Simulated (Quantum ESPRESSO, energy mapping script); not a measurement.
# FeI2: exchange couplings from total energies

How strongly do the moments of FeI2 couple under PBE+U (4.5 eV), QE, GBRV? The plan is to run several orders and fit a Heisenberg model.

Calculated with Quantum ESPRESSO 7.5; PBE with U = 4.5 eV on Fe d, ortho-atomic projectors; plane waves, U on orthogonalised atomic orbitals unless named otherwise, collinear spin, no spin–orbit coupling.

The database entry behind the starting cell has ideal inner coordinates that were not refined, so it need not match the best structure at ambient conditions.

## 1. The structure

Symmetry: P-3m1, No. 164, trigonal system. The conventional cell has a = 4.040 Å, b = 4.040 Å, c = 6.750 Å, α = 90.00°, β = 90.00°, γ = 120.00°. Nearest to Fe lie 6 I at 2.88 Å. Nearest to I lie 3 Fe at 2.88 Å. Farther neighbours and most contacts between anions are not listed.

The U corrects the self-interaction that lets semilocal functionals spread d and f electrons too far. Its value here is typed, not computed. These runs use Quantum ESPRESSO.

## 2. A first run with parallel moments

One run in the crystal's own cell, under PBE with U = 3.38 eV on Fe d, ortho-atomic projectors, Quantum ESPRESSO with GBRV potentials, shows which elements keep a moment. Transition or f elements with 0.3 μB or more enter the spin model; moments induced on other atoms do not.

pw.in reads:

```
&control
  calculation = 'scf'
  prefix = 'pw'
  outdir = './tmp/'
  pseudo_dir = './pseudo/'
  verbosity = 'low'
/
&system
  ibrav = 0
  nat = 3
  ntyp = 2
  ecutwfc = 45
  ecutrho = 360
  nbnd = 26
  occupations = 'smearing'
  smearing = 'fd'
  degauss = 0.00367493
  nspin = 2
  starting_magnetization(1) = 0.2500
/
&electrons
  conv_thr = 7.5e-09
  electron_maxstep = 120
  mixing_beta = 0.3
  mixing_mode = 'plain'
/
ATOMIC_SPECIES
  Fe 55.8450 Fe.upf
  I 126.9045 I.upf
CELL_PARAMETERS angstrom
  4.04000000 0.00000000 0.00000000
  -2.02000000 3.49874263 0.00000000
  0.00000000 0.00000000 6.75000000
ATOMIC_POSITIONS crystal
  Fe 0.00000000 0.00000000 0.00000000
  I 0.33333333 0.66666667 0.25000000
  I 0.66666667 0.33333333 0.75000000
K_POINTS automatic
  6 6 3 0 0 0
HUBBARD {ortho-atomic}
U Fe-3d 3.38
```

Launch:

```console
> OMP_NUM_THREADS=1 mpirun -n 8 pw.x -nk 8 -in pw.in > pw.out
```

The program printed:

```text
Program PWSCF v.7.5 starts
[...]
unit-cell volume          =     643.8634 (a.u.)^3
     number of atoms/cell      =            3
[...]
number of electrons       =        30.00
     number of Kohn-Sham states=           26
     kinetic-energy cutoff     =      45.0000  Ry
     charge density cutoff     =     360.0000  Ry
     scf convergence threshold =      7.5E-09
[...]
Exchange-correlation= SLA  PW   PBE  PBE
[...]
Hubbard projectors: ortho-atomic
     Hubbard parameters of DFT+U (Dudarev formulation) in eV:
[...]
atomic species   magnetization
[...]
12 Sym. Ops., with inversion, found
[...]
number of k points=    17  Fermi-Dirac smearing, width (Ry)=  0.0037
[...]
Number of occupied Hubbard levels =    5.0000
     Atomic wfc used for Hubbard projectors are orthogonalized
[...]
iteration #  1     ecut=    45.00 Ry     beta= 0.30
[...]
Number of occupied Hubbard levels =    6.1416
[...]
total energy              =    -381.50364662 Ry
     estimated scf accuracy    <       0.19194871 Ry
     total magnetization       =     4.00 Bohr mag/cell
     absolute magnetization    =     4.03 Bohr mag/cell
     iteration #  2     ecut=    45.00 Ry     beta= 0.30
[...]
total energy              =    -381.53975759 Ry
     estimated scf accuracy    <       0.02644127 Ry
     total magnetization       =     4.00 Bohr mag/cell
     absolute magnetization    =     4.01 Bohr mag/cell
     iteration #  3     ecut=    45.00 Ry     beta= 0.30
[...]
total energy              =    -381.54702456 Ry
     estimated scf accuracy    <       0.01614742 Ry
     total magnetization       =     4.00 Bohr mag/cell
     absolute magnetization    =     4.02 Bohr mag/cell
[...]
total energy              =    -381.56187310 Ry
[...]
iteration # 13     ecut=    45.00 Ry     beta= 0.30
[...]
total energy              =    -381.56187492 Ry
     estimated scf accuracy    <       0.00000001 Ry
     total magnetization       =     4.00 Bohr mag/cell
     absolute magnetization    =     4.03 Bohr mag/cell
     iteration # 14     ecut=    45.00 Ry     beta= 0.30
[...]
Magnetic moment per site  (integrated on atomic sphere of radius R)
     atom   1 (R=0.294)  charge= 14.6399  magn=  3.6048
     atom   2 (R=0.294)  charge=  4.5432  magn=  0.1171
     atom   3 (R=0.294)  charge=  4.5432  magn=  0.1171
[...]
occupation matrix ns (before diag.):
[...]
SPIN  2
     eigenvalues:
[...]
eigenvectors (columns):
[...]
occupation matrix ns (before diag.):
[...]
0.000 -0.000 -0.192  0.208 -0.000
       0.000 -0.192  0.000 -0.000  0.208
     Number of occupied Hubbard levels =    6.2605
 ------ SPIN UP ------------
          k = 0.0000 0.0000 0.0000 (  3297 PWs)   bands (ev):
   -84.0037 -50.0735 -50.0735 -49.9832  -7.6384  -6.8282  -0.0067   0.1794
     0.1794   0.9759   0.9759   1.3260   4.7078   4.7704   4.7704   5.0418
     5.0418   8.4581   9.7776  11.8052  11.8052  13.3062  14.4324  14.4324
    14.9196  15.4394
          k = 0.0000 0.0000 0.1995 (  3297 PWs)   bands (ev):
[...]
13.9095  15.6350
          k = 0.0000 0.1925 0.0000 (  3262 PWs)   bands (ev):
[...]
14.4860  14.5055
[...]
k = 0.0000-0.5774 0.0000 (  3290 PWs)   bands (ev):
[...]
k = 0.0000-0.5774 0.1995 (  3282 PWs)   bands (ev):
[...]
k = 0.0000 0.1925-0.1995 (  3273 PWs)   bands (ev):
[...]
k = 0.0000 0.3849-0.1995 (  3286 PWs)   bands (ev):
[...]
k =-0.1667 0.4811-0.1995 (  3282 PWs)   bands (ev):
[...]
------ SPIN DOWN ----------
[...]
k = 0.0000-0.5774 0.0000 (  3290 PWs)   bands (ev):
[...]
k = 0.0000-0.5774 0.1995 (  3282 PWs)   bands (ev):
[...]
k = 0.3333 0.5774 0.0000 (  3294 PWs)   bands (ev):
[...]
k = 0.3333 0.5774 0.1995 (  3273 PWs)   bands (ev):
[...]
k = 0.0000 0.1925-0.1995 (  3273 PWs)   bands (ev):
[...]
k = 0.0000 0.3849-0.1995 (  3286 PWs)   bands (ev):
[...]
16.0077  16.2350
          k =-0.1667 0.4811-0.1995 (  3282 PWs)   bands (ev):
[...]
2.8181   3.1049   3.4145   3.7880   5.6696   5.8922   7.7336   7.8555
     8.1995   9.5819  10.6921  11.9402  12.1915  12.4257  14.3669  15.0940
    15.5735  16.5070
     the Fermi energy is     5.7001 ev
!    total energy              =    -381.56187522 Ry
     estimated scf accuracy    <          3.3E-09 Ry
     smearing contrib. (-TS)   =      -0.00207472 Ry
     internal energy E=F+TS    =    -381.55980050 Ry
     The total energy is F=E-TS. E is the sum of the following terms:
     one-electron contribution =    -254.71867117 Ry
     hartree contribution      =     136.46677218 Ry
     xc contribution           =    -126.06048431 Ry
     ewald contribution        =    -137.34007814 Ry
     Hubbard energy            =       0.09266094 Ry
     total magnetization       =     4.00 Bohr mag/cell
     absolute magnetization    =     4.03 Bohr mag/cell
     convergence has been achieved in  14 iterations
=------------------------------------------------------------------------------=
   JOB DONE.
=------------------------------------------------------------------------------=
```

Run time: 20 s. Hardware: 8 MPI ranks of Intel Xeon Platinum 8375C at 2.90GHz (Ice Lake), shared host; peak memory 1.1 GiB; 2.5 min of CPU time.

Spin moment in the sphere by atom:

| atom | spin moment in the sphere (μB) |
| --- | --- |
| Fe1 | 3.60 |
| I2 | 0.12 |
| I3 | 0.12 |

The run ends ferromagnetic; Fe carries the moments.

## 3. Order 1: parallel, cell A of 6 atoms

The parallel order is the zero of energy for this cell and mesh.

The potential files are GBRV's for PBE; pw.x takes the functional from them.

pw.in reads:

```
&control
  calculation = 'scf'
  prefix = 'pw'
  outdir = './tmp/'
  pseudo_dir = './pseudo/'
  verbosity = 'low'
/
&system
  ibrav = 0
  nat = 6
  ntyp = 2
  ecutwfc = 45
  ecutrho = 360
  nbnd = 47
  occupations = 'smearing'
  smearing = 'fd'
  degauss = 0.00367493
  nspin = 2
  starting_magnetization(1) = 0.2500
/
&electrons
  conv_thr = 1.5e-08
  electron_maxstep = 120
  mixing_beta = 0.3
  mixing_mode = 'plain'
/
ATOMIC_SPECIES
  Fe 55.8450 Fe.upf
  I 126.9045 I.upf
CELL_PARAMETERS angstrom
  -4.04000000 0.00000000 0.00000000
  0.00000000 6.99748526 0.00000000
  2.02000000 -3.49874263 -6.75000000
ATOMIC_POSITIONS crystal
  Fe 0.00000000 0.00000000 0.00000000
  Fe 0.50000000 0.50000000 0.00000000
  I 0.87500000 0.20833333 0.75000000
  I 0.37500000 0.70833333 0.75000000
  I 0.12500000 0.79166667 0.25000000
  I 0.62500000 0.29166667 0.25000000
K_POINTS automatic
  8 5 8 0 0 0
HUBBARD {ortho-atomic}
U Fe-3d 4.5
```

The program printed:

```text
Program PWSCF v.7.5 starts
[...]
unit-cell volume          =    1287.7268 (a.u.)^3
     number of atoms/cell      =            6
[...]
number of electrons       =        60.00
     number of Kohn-Sham states=           47
     kinetic-energy cutoff     =      45.0000  Ry
     charge density cutoff     =     360.0000  Ry
     scf convergence threshold =      1.5E-08
[...]
Exchange-correlation= SLA  PW   PBE  PBE
[...]
Hubbard projectors: ortho-atomic
     Hubbard parameters of DFT+U (Dudarev formulation) in eV:
[...]
atomic species   magnetization
[...]
4 Sym. Ops., with inversion, found
[...]
number of k points=   165  Fermi-Dirac smearing, width (Ry)=  0.0037
[...]
Number of occupied Hubbard levels =   10.0000
     Atomic wfc used for Hubbard projectors are orthogonalized
[...]
iteration #  1     ecut=    45.00 Ry     beta= 0.30
[...]
Number of occupied Hubbard levels =   12.1026
[...]
total energy              =    -762.91942395 Ry
     estimated scf accuracy    <       0.39002087 Ry
     total magnetization       =     8.00 Bohr mag/cell
     absolute magnetization    =     8.13 Bohr mag/cell
     iteration #  2     ecut=    45.00 Ry     beta= 0.30
[...]
total energy              =    -763.00586692 Ry
     estimated scf accuracy    <       0.08636499 Ry
     total magnetization       =     8.00 Bohr mag/cell
     absolute magnetization    =     8.03 Bohr mag/cell
     iteration #  3     ecut=    45.00 Ry     beta= 0.30
[...]
total energy              =    -763.02800877 Ry
     estimated scf accuracy    <       0.04023372 Ry
     total magnetization       =     8.00 Bohr mag/cell
     absolute magnetization    =     8.06 Bohr mag/cell
[...]
total energy              =    -763.06528009 Ry
     estimated scf accuracy    <       0.00000021 Ry
     total magnetization       =     8.00 Bohr mag/cell
     absolute magnetization    =     8.06 Bohr mag/cell
     iteration # 28     ecut=    45.00 Ry     beta= 0.30
[...]
total energy              =    -763.06527887 Ry
     estimated scf accuracy    <       0.00000014 Ry
     total magnetization       =     8.00 Bohr mag/cell
     absolute magnetization    =     8.06 Bohr mag/cell
     iteration # 29     ecut=    45.00 Ry     beta= 0.30
```

Run time: 11 min. Hardware: 8 MPI ranks; peak memory 3.6 GiB.

The run was stopped unfinished when the time set aside for it ran out, so what it printed is not taken as a result.

## 4. Order 2: parallel, cell B of 6 atoms

A new cell needs its own zero of energy.

pw.in reads:

```
&control
  calculation = 'scf'
  prefix = 'pw'
  outdir = './tmp/'
  pseudo_dir = './pseudo/'
  verbosity = 'low'
/
&system
  ibrav = 0
  nat = 6
  ntyp = 2
  ecutwfc = 45
  ecutrho = 360
  nbnd = 47
  occupations = 'smearing'
  smearing = 'fd'
  degauss = 0.00367493
  nspin = 2
  starting_magnetization(1) = 0.2500
/
&electrons
  conv_thr = 1.5e-08
  electron_maxstep = 120
  mixing_beta = 0.3
  mixing_mode = 'plain'
/
ATOMIC_SPECIES
  Fe 55.8450 Fe.upf
  I 126.9045 I.upf
CELL_PARAMETERS angstrom
  4.04000000 0.00000000 0.00000000
  -2.02000000 3.49874263 0.00000000
  0.00000000 0.00000000 13.50000000
ATOMIC_POSITIONS crystal
  Fe 0.00000000 0.00000000 0.00000000
  Fe 0.00000000 0.00000000 0.50000000
  I 0.33333333 0.66666667 0.12500000
  I 0.33333333 0.66666667 0.62500000
  I 0.66666667 0.33333333 0.37500000
  I 0.66666667 0.33333333 0.87500000
K_POINTS automatic
  9 9 3 0 0 0
HUBBARD {ortho-atomic}
U Fe-3d 4.5
```

The program printed:

```text
[banner, memory and clock lines left out]
Program PWSCF v.7.5 starts
[...]
unit-cell volume          =    1287.7268 (a.u.)^3
     number of atoms/cell      =            6
[...]
number of electrons       =        60.00
     number of Kohn-Sham states=           47
     kinetic-energy cutoff     =      45.0000  Ry
     charge density cutoff     =     360.0000  Ry
     scf convergence threshold =      1.5E-08
[...]
Exchange-correlation= SLA  PW   PBE  PBE
[...]
Hubbard projectors: ortho-atomic
     Hubbard parameters of DFT+U (Dudarev formulation) in eV:
[...]
atomic species   magnetization
[...]
12 Sym. Ops., with inversion, found
[...]
number of k points=    31  Fermi-Dirac smearing, width (Ry)=  0.0037
[...]
Number of occupied Hubbard levels =   10.0000
     Atomic wfc used for Hubbard projectors are orthogonalized
[...]
iteration #  1     ecut=    45.00 Ry     beta= 0.30
[...]
Number of occupied Hubbard levels =   12.1028
[...]
total energy              =    -762.91943001 Ry
     estimated scf accuracy    <       0.38982917 Ry
     total magnetization       =     8.00 Bohr mag/cell
     absolute magnetization    =     8.13 Bohr mag/cell
     iteration #  2     ecut=    45.00 Ry     beta= 0.30
[...]
total energy              =    -763.00567062 Ry
     estimated scf accuracy    <       0.08611571 Ry
     total magnetization       =     8.00 Bohr mag/cell
     absolute magnetization    =     8.03 Bohr mag/cell
     iteration #  3     ecut=    45.00 Ry     beta= 0.30
[...]
total energy              =    -763.02783948 Ry
     estimated scf accuracy    <       0.04032907 Ry
     total magnetization       =     8.00 Bohr mag/cell
     absolute magnetization    =     8.06 Bohr mag/cell
[...]
total energy              =    -763.06534707 Ry
[...]
iteration # 18     ecut=    45.00 Ry     beta= 0.30
[...]
total energy              =    -763.06534717 Ry
     estimated scf accuracy    <       0.00000002 Ry
     total magnetization       =     8.00 Bohr mag/cell
     absolute magnetization    =     8.06 Bohr mag/cell
     iteration # 19     ecut=    45.00 Ry     beta= 0.30
[...]
Magnetic moment per site  (integrated on atomic sphere of radius R)
     atom   1 (R=0.294)  charge= 14.6375  magn=  3.6207
[...]
------------------------ ATOM    2 ------------------------
     Tr[ns(  2)] (up, down, total) =   4.95269  1.29882  6.25151
     Atomic magnetic moment for atom   2 =   3.65387
     SPIN  1
     eigenvalues:
[...]
eigenvectors (columns):
[...]
occupation matrix ns (before diag.):
[...]
SPIN  2
     eigenvalues:
[...]
eigenvectors (columns):
[...]
occupation matrix ns (before diag.):
[...]
0.000 -0.000 -0.197  0.176 -0.000
       0.000 -0.197 -0.000 -0.000  0.176
     Number of occupied Hubbard levels =   12.5031
 ------ SPIN UP ------------
          k = 0.0000 0.0000 0.0000 (  6577 PWs)   bands (ev):
   -83.9971 -83.9966 -50.1207 -50.1207 -50.1195 -50.1195 -49.8746 -49.8737
    -7.6321  -7.4121  -7.1075  -6.8195  -0.3611  -0.3611  -0.3585  -0.3585
    -0.3494  -0.2155   0.4532   0.4532   0.4538   0.4538   1.1645   2.0948
[...]
11.7941  11.7941  12.9200  13.3084  13.6866  13.7557  13.7557
          k = 0.0000 0.0000 0.0998 (  6582 PWs)   bands (ev):
[...]
11.7332  11.7332  13.0165  13.2217  13.8746  13.8746  13.9157
          k = 0.0000 0.1283 0.0000 (  6536 PWs)   bands (ev):
[...]
11.8458  11.9920  12.6842  13.0902  13.3651  13.6191  14.0271
[...]
[... cut ...]
[...]
k = 0.3333 0.5774 0.0000 (  6588 PWs)   bands (ev):
[...]
k = 0.3333 0.5774 0.0998 (  6543 PWs)   bands (ev):
[...]
k = 0.0000 0.1283-0.0998 (  6541 PWs)   bands (ev):
[...]
k = 0.0000 0.2566-0.0998 (  6543 PWs)   bands (ev):
[...]
k = 0.0000 0.3849-0.0998 (  6569 PWs)   bands (ev):
[...]
k = 0.0000 0.5132-0.0998 (  6574 PWs)   bands (ev):
[...]
k =-0.1111 0.3208-0.0998 (  6557 PWs)   bands (ev):
[...]
k =-0.1111 0.4491-0.0998 (  6575 PWs)   bands (ev):
[...]
11.9828  12.4413  12.6464  12.6619  14.2837  14.4472  15.1986
          k =-0.2222 0.5132-0.0998 (  6567 PWs)   bands (ev):
[...]
5.6699   5.6857   5.8037   5.8248   8.1890   8.2835   8.3228   8.3256
     8.5154   8.5475   9.4442   9.7109  11.1274  11.3455  11.5154  12.3741
    12.4377  12.7281  12.9351  12.9372  13.9176  14.3305  14.9718
     the Fermi energy is     5.6458 ev
!    total energy              =    -763.06534726 Ry
     estimated scf accuracy    <          7.8E-09 Ry
     smearing contrib. (-TS)   =      -0.00294878 Ry
     internal energy E=F+TS    =    -763.06239848 Ry
     The total energy is F=E-TS. E is the sum of the following terms:
     one-electron contribution =    -509.43447310 Ry
     hartree contribution      =     272.96823134 Ry
     xc contribution           =    -252.14614376 Ry
     ewald contribution        =    -274.68015628 Ry
     Hubbard energy            =       0.23014331 Ry
     total magnetization       =     8.00 Bohr mag/cell
     absolute magnetization    =     8.06 Bohr mag/cell
     convergence has been achieved in  19 iterations
```

Wall time 2.3 min (8 MPI ranks); peak memory 2.1 GiB; 19 min of CPU time.

Spin moment in the sphere by atom:

| atom | spin moment in the sphere (μB) |
| --- | --- |
| Fe1 | 3.62 |
| Fe2 | 3.62 |
| I3 | 0.11 |
| I4 | 0.11 |
| I5 | 0.11 |
| I6 | 0.11 |

The run ends ferromagnetic.

## 5. Run 3 (compensated +−; cell B, 6 atoms)

This order reverses 0 of the 6 neighbours at 4.04 Å and 2 of the 2 neighbours at 6.75 Å, counted for an average magnetic atom.

pw.in, as its differences from that of step 4:

```diff
@@ -10,6 +10,6 @@
   nat = 6
-  ntyp = 2
+  ntyp = 3
   ecutwfc = 45
   ecutrho = 360
-  nbnd = 47
+  nbnd = 42
   occupations = 'smearing'
@@ -19,2 +19,3 @@
   starting_magnetization(1) = 0.2500
+  starting_magnetization(2) = -0.2500
 /
@@ -27,3 +28,4 @@
 ATOMIC_SPECIES
-  Fe 55.8450 Fe.upf
+  Fe1 55.8450 Fe.upf
+  Fe2 55.8450 Fe.upf
   I 126.9045 I.upf
@@ -34,4 +36,4 @@
 ATOMIC_POSITIONS crystal
-  Fe 0.00000000 0.00000000 0.00000000
-  Fe 0.00000000 0.00000000 0.50000000
+  Fe1 0.00000000 0.00000000 0.00000000
+  Fe2 0.00000000 0.00000000 0.50000000
   I 0.33333333 0.66666667 0.12500000
@@ -43,2 +45,3 @@
 HUBBARD {ortho-atomic}
-U Fe-3d 4.5
+U Fe1-3d 4.5
+U Fe2-3d 4.5
```

The program printed:

```text
[banner, memory and clock lines left out]
Program PWSCF v.7.5 starts
[...]
unit-cell volume          =    1287.7268 (a.u.)^3
     number of atoms/cell      =            6
[...]
number of electrons       =        60.00
     number of Kohn-Sham states=           42
     kinetic-energy cutoff     =      45.0000  Ry
     charge density cutoff     =     360.0000  Ry
[...]
The total energy is F=E-TS. E is the sum of the following terms:
     one-electron contribution =    -509.45846887 Ry
     hartree contribution      =     272.98973937 Ry
     xc contribution           =    -252.14479558 Ry
     ewald contribution        =    -274.68015628 Ry
     Hubbard energy            =       0.23061663 Ry
     total magnetization       =     0.00 Bohr mag/cell
     absolute magnetization    =     8.00 Bohr mag/cell
     convergence has been achieved in  20 iterations
[key lines of the parts left out:]
!    total energy              =    -763.06600054 Ry
the Fermi energy is     5.6527 ev
```

It took 2.4 min on 8 MPI ranks; peak memory 2.1 GiB; 19 min of CPU time.

The run ends antiferromagnetic, 4.49 meV a magnetic atom below the parallel order of its cell, a difference that unlike orbital or electronic states can set, not exchange alone (energies taken at zero occupation width, not the printed F).

(Part 1 of 2 ends here.)

[Logs and program files are shortened in this print: banners, set-up blocks, solver, clock and traceback lines can be left out without a mark of their own.]

[Logs are printed without paths, hosts, clocks, repeated set-up lines and the standing remarks that a program may print on its own settings, such as how far it seeks lower states.]

[Hosts, paths, dates, database ids (printed as entryN), source tags and the programs' standing remarks are cut or masked in the printed files.]

[Where a cell is said to come from a database of computed structures, the database is the Materials Project.]
